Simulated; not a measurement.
# Charge state +1 of V_O (site 1) in SnP2O7 (P-1), part 2 of 2

How does the lattice of SnP2O7 (P-1) respond to V_O (site 1) at charge +1, and which states lie at the filling edge? The model is a cell of 80 host atoms with 1 O taken out.

Plane-wave PAW DFT, PBEsol; relaxation and single points of a defect supercell at fixed charge in a uniform background.

So far: The structure; Relaxation, PBEsol.

## Step 3: Single point

Level of this step: plane-wave PAW DFT, PBEsol; single point of a charged defect supercell on the structure relaxed with PBEsol.

Defect states can disperse in a cell of this size, so the energy is taken again at a 2×2×2 shifted mesh, on the relaxed structure. This run also reports how far each state near the gap is spread, and the spin density at the nuclei.

The sampling is now a 2×2×2 shifted mesh.

The input, qp1_M1.point/input.yaml:

```yaml
crystal:
  checkpoint: "../qp1_M1.relax.run"
  host: checkpoint
total_charge: 1
basis:
  ecutwfc: 420
  xc_grid: 2
hamiltonian:
  xc: pbesol
kpoints:
  mp_grid: { grid: [2, 2, 2], shift: [0.5, 0.5, 0.5] }
magnetization:
  spin_polarized: true
  initial_magnetization: 1
  spin_locking: { lock_magnetization: hard }
scf:
  occupations: { method: fermi_dirac, width: 0.01 }
  max_iter: 60
output:
  forces: true
  eigenvalues: true
  charged_corrections:
    epsilon: [2.8, 2.77, 2.75]
    static_epsilon: [[6.3, 0.2, -0.02], [0.2, 6.28, -0.03], [-0.02, -0.03, 6.1]]
    defect_position: [0.580037, 0.555857, 0.466618]
  eigenstates: { localisation: true }
  populations: true
  efg: {}
  band_densities: [{ bands: [v1, v1] }, { bands: [c1, c1] }]
  write_density: true
  write_potential: true
  volumetric_format: npy
checkpoint:
  read: "../qp1_M1.relax.run"
  write: "../qp1_M1.point.run"
  compress: false
  write_wavefunctions: false
  write_every: 100000
```

The run is started by

```bash
dft run input.yaml --threads 4 --pin off --max-ram 15073MiB --backend cpu --events-out ev --progress --plain --runs-dir out
```

Numbers of over 12 decimals in the logs are rounded to 6 here.

The program printed:

```text
[...]
crystal.checkpoint: the structure is that of <dir>, a `relax` run, at its step 11: its result, under pbesol at a charge of 1 e; 79 atoms read, 0 with a starting moment; crystal.structure_sha256 for this input is
Sn: output.efg is read without spin–orbit coupling, which moves field gradients at and beside such atoms by some per cent and up to a factor of two; PAW files take it under magnetization.noncollinear and magnetization.spin_orbit
[...]
Crystal: 79 atoms, lattice volume = 1093.435 Å³
Basis set: ecut = 420 eV, 21345 PW (Γ), exchange–correlation on 192×144×144 points (8 copies of the dense FFT grid, shifted against one another)
Bands: 340, of which v1, the nominal top of the filled ones, is band 261 counted from 1 (260 counted from 0)
Symmetry: 1 space group operations
[...]
k-points: 4 of 8 (time reversal used)
[...]
Stability of the state it starts from, as read at its close in the collinear treatment: not read negative (Ritz values of 1 − χ₀K, real part plus size of imaginary part, from 1.0 to 1.2, by its mixing steps under no symmetry); [...]
Starting moments: Σ|m| = 1 μB on 79 of 79 sites; this step starts from the density that it was given
[...]
iter 1 solved again at ethr=2.64e-7 eV; its pass at ethr=3.10e-3 eV (dr2=1.38e-3 eV) is discarded
[...]
SCF iter   7: F=-90313.684016 eV  HF=-90313.684016 eV  |F-HF|=1.80e-9  |Δ(HF+E_count)|=   2.37e-8  Δρ=4.86e-7 (↑4.65e-7 ↓4.86e-7)  dr2=8.60e-9  dr2_m=1.71e-10  M=1.000 μB ∫|m|=1.042 μB  ethr=4.20e-12  ⟨swp⟩=10.1  Hψ=15064  notcnv=0
SCF 1 converged in 7 iterations: F = -90313.684016 eV  dr2 = 8.60e-9
[...]
SCF converged after 7 iterations
[...]
Magnetization: 1.0000 μB (261.0000 up, 260.0000 down)
Absolute magnetization: 1.0489 μB (∫|ρ↑−ρ↓|, with the PAW one-centre terms)
[...]
Per-site moments (μB) at R_I (Å): [(0.0024556, 0.815184), (0.00380719, 0.835960), (-1.1466493504750186e-5, 0.837576), [... 76 left out ...]
Free energy (F): -90313.684016 eV
[...]
Internal energy: -90313.684016 eV  (E = F + TS)
E sigma→0 (E₀):  -90313.684016 eV
Fermi energy:    4.530360 (↑ 5.263495, ↓ 4.089809) eV
[...]
--- Forces (eV/Å), atoms counted from 1 ---
  atom   1  Sn     0.00750759    -0.00315087    -0.01322759
  atom   2  Sn     0.00916133    -0.00028382     0.00023087
  [... 17 atoms left out ...]
  atom  20  P      0.02403171     0.00267782     0.01212215
  [... 4 atoms left out ...]
  atom  25  O      0.00803744    -0.00705143     0.00000517
  [... 18 atoms left out ...]
  atom  44  O     -0.00057747    -0.00246149     0.00510988
  [... 7 atoms left out ...]
  atom  52  O     -0.00404290     0.00359210     0.00849588
  [... 4 atoms left out ...]
  atom  57  O      0.00253854     0.00560678    -0.00474786
  [... 9 atoms left out ...]
  atom  67  O     -0.00193807    -0.01736836    -0.00431763
  [... 2 atoms left out ...]
  atom  70  O      0.00080296     0.00743141    -0.00342629
  atom  71  O     -0.01793550     0.01321773    -0.01322955
  [... 7 atoms left out ...]
  atom  79  O     -0.00748378    -0.00666230     0.00718453
  max |Σ_I F_I| component: 3.37e-6 eV/Å
--- PAW observables at the nuclei: V_zz in 10²¹ V/m², potentials from the cell's mean, atoms counted from 1 ---
  atom   1  Sn V_zz =    +9.889438   η = 0.0722   by run symmetry: allowed
            electrostatic potential = -8165.939851 V   contact ρ = 1234446.481566 e/Å³   contact ρ_s (e/Å³): all electrons +0.901570, valence +0.890137
  [... 36 lines on atoms farther from the defect left out ...]
  atom  20  P  V_zz =    +3.658244   η = 0.3997   by run symmetry: allowed
[...]
atom  25  O  V_zz =   +12.310036   η = 0.4341   by run symmetry: allowed
[...]
atom  44  O  V_zz =   +12.723189   η = 0.4042   by run symmetry: allowed
[...]
atom  52  O  V_zz =   +10.987533   η = 0.3381   by run symmetry: allowed
[...]
atom  57  O  V_zz =   +12.054666   η = 0.3657   by run symmetry: allowed
[...]
atom  67  O  V_zz =   +13.601895   η = 0.2463   by run symmetry: allowed
[...]
atom  70  O  V_zz =   +12.712261   η = 0.2020   by run symmetry: allowed
[...]
atom  71  O  V_zz =   +11.401758   η = 0.2087   by run symmetry: allowed
[...]
atom  79  O  V_zz =    +9.880447   η = 0.6718   by run symmetry: allowed
[...]
--- Charged-cell corrections in eV (Makov–Payne, q = +1.000 e, ε = [2.800, 2.770, 2.750] of the electrons, [[6.300, 0.200, -0.020], [0.200, 6.280, -0.030], [-0.020, -0.030, 6.100]] with the ions) ---
[...]
F Makov-Payne    = n/a  (the rows are of the electrons' constant alone; dft place-levels tells what screens the charge)
[...]
--- Band table (eV; the first three rows and the last of 8) ---
[...]
[... further k-points left out ...]
--- Löwdin populations: 79 sites ---
  site symbol       q [e]    m [muB]
     0     Sn     12.1831     0.0393
     1     Sn     12.1644     0.0167
  [... 17 atoms left out ...]
    19      P      3.2343     0.5242
  [... 4 atoms left out ...]
    24      O      6.7496     0.0042
  [... 18 atoms left out ...]
    43      O      6.7595     0.0071
  [... 7 atoms left out ...]
    51      O      6.7701     0.0091
  [... 4 atoms left out ...]
    56      O      6.7512     0.0044
  [... 9 atoms left out ...]
    66      O      6.6780     0.0649
  [... 2 atoms left out ...]
    69      O      6.7698     0.0047
    70      O      6.7195     0.1057
  [... 7 atoms left out ...]
    78      O      6.7012     0.1220
  spilling = 0.013696 (of n_electrons = 521.000000)
--- Band densities, each state counted as filled ---
  window                                       electrons  max residual (eV)  cut levels
  bands: [v1, v1]                    1.000000 + 1.000000             3.4e-4           0
  bands: [c1, c1]                    1.000000 + 1.000000             2.3e-4           0
```

The job ended after 5.4 min (4 threads of Arm Neoverse V2, shared host; peak memory 7 GiB).

The column dr2 measures how far the density is from self-consistency, as an energy; F and HF (Harris–Foulkes) agree once it is small.

Under PBEsol at a 2×2×2 shifted mesh the largest force component on this structure is 0.02 eV/Å.

States next to the filling edge at the first k-point, on the run's own zero (eigenstates.tsv). The participation number counts the atoms that a state is spread over, of 79; bands count from 0.

```csv
spin,band,energy (eV),occupation,participation,largest share on,share
down,254,2.785,1.00,23.8,O46,0.11
down,255,2.805,1.00,26.3,O41,0.08
down,256,2.839,1.00,30.6,O55,0.07
down,257,2.899,1.00,21.5,O41,0.09
down,258,2.918,1.00,22.6,O41,0.09
down,259,2.980,1.00,10.6,O73,0.17
down,260,5.210,0.00,4.4,P20,0.43
down,261,6.799,0.00,6.7,Sn1,0.34
down,262,7.641,0.00,9.3,Sn8,0.28
down,263,7.766,0.00,21.9,Sn7,0.14
down,264,7.859,0.00,23.9,Sn5,0.15
up,255,2.803,1.00,26.6,O35,0.08
up,256,2.837,1.00,30.7,O55,0.07
up,257,2.897,1.00,20.9,O41,0.09
up,258,2.917,1.00,23.1,O41,0.09
up,259,2.980,1.00,10.6,O73,0.17
up,260,3.887,1.00,4.3,P20,0.42
up,261,6.648,0.00,5.7,Sn1,0.37
up,262,7.620,0.00,9.9,Sn8,0.27
up,263,7.734,0.00,20.4,Sn2,0.15
up,264,7.841,0.00,27.4,Sn5,0.12
up,265,7.943,0.00,19.1,Sn7,0.17
```

Under PBEsol at the first k-point of a 2×2×2 shifted mesh, the highest filled state is spin up, spread over 4 of 79 atoms, and the lowest empty one, 1.32 eV above it, is spin down, spread over 4 of 79 atoms.

Löwdin populations of the atoms near the centre, and their excess over far atoms of the same element, which can also hold differences between inequivalent host sites (the log counts sites from 0):

```csv
atom,distance from the centre (Å),electrons,excess
P20,1.67,3.234,0.443
Sn1,2.28,12.183,0.024
O67,2.51,6.678,-0.080
O71,2.57,6.719,-0.038
O52,2.59,6.770,0.012
O44,2.59,6.759,0.002
O79,2.67,6.701,-0.057
O70,2.81,6.770,0.012
```

The largest moments in the atoms' spheres: O79 0.10, P20 0.09, O71 0.09, O67 0.06, O52 0.01, O43 0.01 μB.

Isotropic hyperfine couplings from the contact spin densities (Fermi contact term with core polarisation, no dipolar part), the largest:

```csv
atom,isotope,distance from the centre (Å),contact spin density (e/Å³),A (MHz)
P20,31P,1.67,7.42,1991.2
Sn2,119Sn,4.48,1.44,-357.1
Sn1,119Sn,2.28,0.902,-223.9
O67,17O,2.51,0.917,-82.3
O71,17O,2.57,0.785,-70.6
Sn4,119Sn,6.63,0.196,-48.7
P24,31P,3.89,0.144,38.7
Sn8,119Sn,3.64,-0.144,35.8
O44,17O,2.59,0.166,-14.9
O79,17O,2.67,0.149,-13.4
```

Spin density in the ac plane at fractional y = 0.556, through the centre, with atoms of Sn and O within 0.45 Å of it.

Ten even steps from '0' (-0.001 e/Å³) to '9' (0.077 e/Å³), each cell a mean:
```
00000000000000000000000000000000000000
00000000000000000000000000000000000000
00000000000000000000000000000000000000
00000000000000000000000000000000000000
00000000000000000000000000000000000000
00000000000000000000000000000000000000
00000000000000000000000000000000000000
00000000000000000000000000000000000000
00000000000000000000000010000000000000
00000000000000000000024542000000000000
00000000000000000000259962000000000000
00000000000000000001479841000000000000
00000000000000000002466421000000000000
00000000000000000002343210000000000000
00000000000000000011221000000000000000
00000000000000000001110000000000000000
00000000000000000000000000000000000000
00000000000000000000000000000000000000
00000000000000000000000000000000000000
00000000000000000000000000000000000000
00000000000000000000000000000000000000
00000000000000000000000000000000000000
00000000000000000000000000000000000000
00000000000000000000000000000000000000
```
Columns run along a (13.6 Å), rows up along c (10.1 Å). Atoms in or near the plane, at fractional coordinates: Sn at (0.03, 0.27), Sn at (0.53, 0.77), O at (0.08, 0.97), O at (0.13, 0.51), O at (0.62, 0.02).

Electrostatic potential energy in the ac plane at fractional y = 0.556, through the centre, with atoms of Sn and O within 0.45 Å of it. With pseudopotentials it is smooth inside the atoms' cores, unlike the true potential.

Ten even steps from '0' (-15 eV) to '9' (11 eV), each cell a mean:
```
83000699999999999999850017999999999999
71004999999999999987653478999999999998
64468999999999999874211478999999999887
12579999999999998731450278999999998752
10479999999999987506981378999999866411
11579999999999987405731689999999644114
14679999999999987511125789999998765101
56688889999999998755578889999999886423
88888889999999998878888888999999988777
99887789999999999888888888999999999889
99874138999999999999888888999999999999
99840017999999999999888889999999999999
98720049999999999998888899999999999999
87642589999999999988888899999999999998
42125799999999999877778899999999999987
14403789999999987644568899999999999873
79814799999998665200257899999999998740
77326899999985341120157899999999998731
11368999999987640120367889999999998741
45788999999998741013678888899999999865
88888899999998765457888778999999999888
98888889999999887788887657999999999999
98765799999999989999884003899999999999
97200699999999999999860003999999999999
```
Columns run along a (13.6 Å; values clipped at the 3rd and 97th percentile), rows up along c (10.1 Å). Atoms in or near the plane, at fractional coordinates: Sn at (0.03, 0.27), Sn at (0.53, 0.77), O at (0.08, 0.97), O at (0.13, 0.51), O at (0.62, 0.02).

Valence density in the ac plane at fractional y = 0.556, through the centre, with atoms of Sn and O within 0.45 Å of it. It is the smooth field of the valence electrons, not physical close to the nuclei.

Values in e/Å³, 13 rows by 16 columns, each cell a mean:
```
1.5 4.8 0.5 0.0 0.0 0.0 0.0 0.0 0.2 2.1 1.0 0.0 0.0 0.0 0.0 0.1
0.7 0.6 0.1 0.0 0.0 0.0 0.1 0.2 1.0 0.9 0.1 0.0 0.0 0.0 0.1 0.2
1.1 0.2 0.0 0.0 0.0 0.0 0.3 0.7 5.2 1.7 0.1 0.0 0.0 0.4 0.6 1.3
0.9 0.5 0.1 0.0 0.0 0.0 0.1 0.4 1.3 0.4 0.1 0.0 0.1 0.6 0.6 1.3
0.4 0.3 0.1 0.1 0.0 0.0 0.1 0.3 0.2 0.1 0.1 0.0 0.0 0.1 0.1 0.2
0.1 0.4 1.3 0.2 0.0 0.0 0.2 0.4 0.1 0.1 0.1 0.0 0.0 0.0 0.1 0.1
0.1 2.1 3.5 0.2 0.0 0.0 0.1 0.1 0.1 0.1 0.0 0.0 0.0 0.0 0.0 0.0
0.3 1.0 0.6 0.0 0.0 0.0 0.0 0.0 0.1 0.0 0.0 0.0 0.0 0.0 0.0 0.1
3.3 1.4 0.1 0.0 0.0 0.1 0.3 0.3 0.3 0.1 0.0 0.0 0.0 0.0 0.2 0.4
4.2 0.9 0.1 0.0 0.1 0.7 0.9 1.7 0.9 0.4 0.1 0.0 0.0 0.0 0.2 0.8
0.4 0.3 0.1 0.0 0.1 0.3 0.4 1.0 0.5 0.3 0.1 0.0 0.0 0.0 0.1 0.2
0.1 0.2 0.1 0.0 0.0 0.1 0.1 0.1 0.1 0.3 0.6 0.1 0.0 0.0 0.2 0.2
0.4 2.1 0.6 0.0 0.0 0.1 0.1 0.0 0.1 2.9 3.2 0.1 0.0 0.0 0.1 0.1
```
Columns run along a (13.6 Å), rows up along c (10.1 Å). Atoms in or near the plane, at fractional coordinates: Sn at (0.03, 0.27), Sn at (0.53, 0.77), O at (0.08, 0.97), O at (0.13, 0.51), O at (0.62, 0.02).

From the caveats of place-levels on the PBEsol run of this state at a 2×2×2 shifted mesh, each cut to its opening words:

- charge +1 (1 μB): the far atoms show a dipole or second moment of the defect's charge, for which the correction takes or leaves out 0.09 eV: further moments aren't read, and the [...]
- charge +1 (1 μB): its displacements don't fall off away from the defect: farther atoms stand 0.03 Å off the host's places

## Step 4: Outcome

- charge: +1
- total moment: 1.00 μB, locked in the input
- energy gained in the first finished relaxation of this state as set up: 3.81 eV, from the randomly displaced start
- largest displacement from the ideal sites: 0.30 Å
- atoms nearest to the centre: P 1.67, Sn 2.28, O 2.51, O 2.57, O 2.59, O 2.59 Å
- highest filled state at the first k-point: spin up, spread over 4 of 79 atoms
- lowest empty state at the first k-point: 1.32 eV above it, spin down, spread over 4 of 79 atoms
- largest contact hyperfine coupling: 1991 MHz (31P, P20)

At charge +1 the cell relaxes by 3.81 eV from its start (a figure that depends in part on that start) in its first finished relaxation; after the last one (PBEsol) atoms stand up to 0.30 Å from the ideal sites; at the first k-point the highest filled state is spread over 4 of 79 atoms and the lowest empty one lies 1.32 eV above it. place-levels (PBEsol) holds charge +1 at 1 μB, and puts (+2/+1) at 1.12 eV (no change of the lowest state) and (+1/0) at 0.92 eV (no change of the lowest state) above the valence top, with a gap of 4.17 eV. The energy fell by 3.807 eV from the randomly displaced start; against the sites as typed, O52 ends farthest off, by 0.30 Å, once the mean shift is taken out. Against a neutral run at the same places, place-levels reads the difference in charge as narrow (1.07 Å where it is widest against the cell, wide from 1.38 Å); the carrier so read can be that of either run. Limits: PBEsol makes the gap too small and tends to spread out bound carriers; spin–orbit coupling, which can matter with heavy atoms, is left out.

[Logs are printed without paths, hosts, clocks, repeated set-up lines and the standing remarks that a program may print on its own settings, such as how far it seeks lower states.]

[Hosts, paths, dates, database ids (printed as entryN), source tags and the programs' standing remarks are cut or masked in the printed files.]

[A defect's name tells the site on which it was built; relaxed atoms can leave that site.]

[For some hosts the program warned that the k-mesh of the response run may be too coarse for force constants and the static dielectric constant; such warnings are not shown here.]
